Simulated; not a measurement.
# CuI (Marshite): how robust is the cRPA U?

Wanted: the sensitivity and cost of U and J for CuI (Marshite).

Program: an electronic-structure code. Level of theory: constrained RPA on LDA, plane waves, PAW. Results are calculated unless marked as measured.

Most raw output is cut from this account.

The database entry behind the starting cell differs from later determinations by our own check (about 0.15 % long (mineral sample)), so it need not match the best structure at ambient conditions.

### 1. The starting structure

The structure is cubic, space group F-43m (No. 216). Conventional cell: a = 6.063 Å, b = 6.063 Å, c = 6.063 Å, α = 90.00°, β = 90.00°, γ = 90.00°. Cu has 4 I at 2.63 Å nearest. Nearest to I lie 4 Cu at 2.63 Å. Farther neighbours and most contacts between anions are not listed.

The cell and positions come from the Crystallography Open Database and are kept as given unless a step says otherwise. Spin-orbit coupling is left out unless a step names it. The default PAW set here is soft_2. Its files were made with PBE.

### 2. Base: Cu d, bands v5 to v1, 6×6×6 mesh, medium accuracy

Constrained RPA screens the interaction with every transition except those inside the target bands, which a later many-body model would treat itself.

File input.yaml:

```yaml
crystal:
  lattice:
    - [-3.0315, -3.0315, 0.0]
    - [-3.0315, 0.0, -3.0315]
    - [0.0, -3.0315, -3.0315]
  atoms:
    - { symbol: Cu, position: [0.25, 0.25, 0.25] }
    - { symbol: I, position: [0.0, 0.0, 0.0] }
kpoints:
  mp_grid: { grid: [6, 6, 6] }
hamiltonian:
  xc: lda
scf:
  occupations: { method: gaussian, width: 0.08 }
  n_extra_bands: 19
  max_iter: 150
output:
  crpa:
    kmesh: [6, 6, 6]
    target_bands: [v5, v1]
    projections: [{ species: Cu, l: d, shell: 3 }]
  local_orbitals:
    kmesh: [6, 6, 6]
    orbitals: [{ species: Cu, l: d, shell: 3 }]
    window: { bands: [v5, v1] }
    seedname: lo
```

Run with:

```bash
$ dft run input.yaml --threads 4 --pin off --max-ram 9216MiB --backend cpu --events-out ev --progress --plain --runs-dir out
```

The job ended after 8.4 min (4 threads of Arm Neoverse V1, shared host; peak memory 0.69 GiB; 33 min of CPU time).

Numbers from this step:

```
U                                                 : 4.850 eV
U prime (inter-orbital)                           : 3.709 eV
J                                                 : 0.5777 eV
bare V                                            : 21.68 eV
bare J                                            : 0.7224 eV
stated bound on U                                 : 0.004676 eV
U over bare V                                     : 0.2237
electrons in the window                           : 10
head of the constrained inverse dielectric matrix : 0.1285
least eigenvalue of the projection's overlap      : 0.5058
target functions                                  : 5
bands in the sums                                 : 36
r.m.s. miss of the model bands                    : 0.01306 eV
width of the target bands                         : 2.036 eV
weight of the projected orbitals in the window    : 0.8525
```

On the Cu d shell, screening brings the on-site interaction from 21.7 eV down to U = 4.85 eV.

### 3. Changed: 4×4×4 mesh

input.yaml, the sections that differ from step 2:

```yaml
output:
  crpa:
    kmesh: [4, 4, 4]
    target_bands: [v5, v1]
    projections: [{ species: Cu, l: d, shell: 3 }]
# crystal, kpoints, hamiltonian, scf: as in step 2
```

Elapsed: 74 s, on 4 threads; peak memory 0.54 GiB; 4.7 min of CPU time.

Numbers from this step:

| Quantity | Value |
| --- | --- |
| U | 4.760 eV |
| U prime (inter-orbital) | 3.619 eV |
| J | 0.5784 eV |
| bare V | 21.72 eV |
| bare J | 0.7227 eV |
| stated bound on U | 0.004716 eV |
| U over bare V | 0.2192 |
| electrons in the window | 10 |
| head of the constrained inverse dielectric matrix | 0.08509 |
| least eigenvalue of the projection's overlap | 0.5058 |
| target functions | 5 |
| bands in the sums | 36 |
| width of the target bands | 2.036 eV |
| weight of the projected orbitals in the window | 0.8525 |

On the Cu d shell, screening brings the on-site interaction from 21.7 eV down to U = 4.76 eV.

### 4. Changed: 2×2×2 mesh

input.yaml, as its differences from that of step 3:

```diff
@@ -18,3 +18,3 @@
   crpa:
-    kmesh: [4, 4, 4]
+    kmesh: [2, 2, 2]
     target_bands: [v5, v1]
```

Wall time 6 s (4 threads); peak memory 0.48 GiB.

Numbers from this step:

```
U                                                 : 3.841 eV
U prime (inter-orbital)                           : 2.758 eV
J                                                 : 0.5525 eV
bare V                                            : 21.31 eV
bare J                                            : 0.6965 eV
stated bound on U                                 : 0.005262 eV
U over bare V                                     : 0.1802
electrons in the window                           : 10
head of the constrained inverse dielectric matrix : 0.02258
least eigenvalue of the projection's overlap      : 0.5058
target functions                                  : 5
bands in the sums                                 : 36
width of the target bands                         : 2.036 eV
weight of the projected orbitals in the window    : 0.8525
```

On the Cu d shell, screening brings the on-site interaction from 21.3 eV down to U = 3.84 eV.

### 5. Changed: accuracy low

input.yaml, as its differences from that of step 4:

```diff
@@ -18,4 +18,5 @@
   crpa:
-    kmesh: [2, 2, 2]
+    kmesh: [6, 6, 6]
     target_bands: [v5, v1]
     projections: [{ species: Cu, l: d, shell: 3 }]
+    accuracy: low
```

Elapsed: 5.3 min, on 4 threads; peak memory 0.63 GiB; 20 min of CPU time.

This step gave:

* U: 4.845 eV
* U prime (inter-orbital): 3.704 eV
* J: 0.5774 eV
* bare V: 21.68 eV
* bare J: 0.7224 eV
* stated bound on U: 0.05968 eV
* U over bare V: 0.2235
* electrons in the window: 10
* head of the constrained inverse dielectric matrix: 0.1285
* least eigenvalue of the projection's overlap: 0.5058
* target functions: 5
* bands in the sums: 36
* width of the target bands: 2.036 eV
* weight of the projected orbitals in the window: 0.8525

On the Cu d shell, screening brings the on-site interaction from 21.7 eV down to U = 4.85 eV.

### 6. Changed: accuracy high

input.yaml, as its differences from that of step 5:

```diff
@@ -21,2 +21,2 @@
     projections: [{ species: Cu, l: d, shell: 3 }]
-    accuracy: low
+    accuracy: high
```

It took 9.4 min on 4 threads; peak memory 0.76 GiB.

Numbers from this step:

* U: 4.850 eV
* U prime (inter-orbital): 3.709 eV
* J: 0.5777 eV
* bare V: 21.68 eV
* bare J: 0.7224 eV
* stated bound on U: 0.001666 eV
* U over bare V: 0.2238
* electrons in the window: 10
* head of the constrained inverse dielectric matrix: 0.1285
* least eigenvalue of the projection's overlap: 0.5058
* target functions: 5
* bands in the sums: 36
* width of the target bands: 2.036 eV
* weight of the projected orbitals in the window: 0.8525

On the Cu d shell, screening brings the on-site interaction from 21.7 eV down to U = 4.85 eV.

### 7. Changed: a keyword of another program

input.yaml, as its differences from that of step 6:

```diff
@@ -21,2 +21,2 @@
     projections: [{ species: Cu, l: d, shell: 3 }]
-    accuracy: high
+    LDISENTANGLED: 1
```

Wall time 0.02 s (4 threads); peak memory 0.023 GiB.

The program refused the input before any cycle.

The program's message: “Error: YAML parse error: error: line 22 column 5: unknown field `LDISENTANGLED`, expected one of accuracy, bounded_pairs, pair_densities, n_empty_bands, n_guard_bands, ecut_chi, kmesh, target_bands, p …”

The fault put into this input: a keyword of another program.

### 8. Side by side

Times are wall times on 4 threads of Arm Neoverse V1, shared host, good to a factor of about two.

```csv
run,bare V (eV),U (eV),J (eV),bound on U (eV),width (eV),time
target window,21.68,4.850,0.578,0.0047,2.04,8.4 min
4×4×4 mesh,21.72,4.760,0.578,0.0047,2.04,74 s
2×2×2 mesh,21.31,3.841,0.552,0.0053,2.04,6 s
accuracy low,21.68,4.845,0.577,0.0597,2.04,5.3 min
accuracy high,21.68,4.850,0.578,0.0017,2.04,9.4 min
```

### 9. What came out

```
target window : U 4.85 eV, J 0.58 eV
4×4×4 mesh    : U 4.76 eV, J 0.58 eV
2×2×2 mesh    : U 3.84 eV, J 0.55 eV
accuracy low  : U 4.85 eV, J 0.58 eV
accuracy high : U 4.85 eV, J 0.58 eV
```

4×4×4 mesh moves U by −0.09 eV at 0.15 times the time. 2×2×2 mesh moves U by −1.01 eV at 0.012 times the time. Accuracy low moves U by −0.01 eV (within the solver's bounds, for the mean over orbitals). Accuracy high moves U by +0.00 eV (within the solver's bounds, for the mean over orbitals). The printed bound covers the solver alone, not the mesh, and no denser mesh than the base was run. The parent state is non-magnetic and the interaction static (zero frequency); U depends on the window and the orbitals, so it belongs to this model alone.

[Paths, hosts, dates, memory and timing lines, banners, echoed tables and standing remarks are left out of the program output.]

[Logs are printed without paths, hosts, clocks, repeated set-up lines and the standing remarks that a program may print on its own settings, such as how far it seeks lower states.]

[Runs of the session that timed out or met a known fault of the program may be left out.]

[Hosts, paths, dates, database ids (printed as entryN), source tags and the programs' standing remarks are cut or masked in the printed files.]
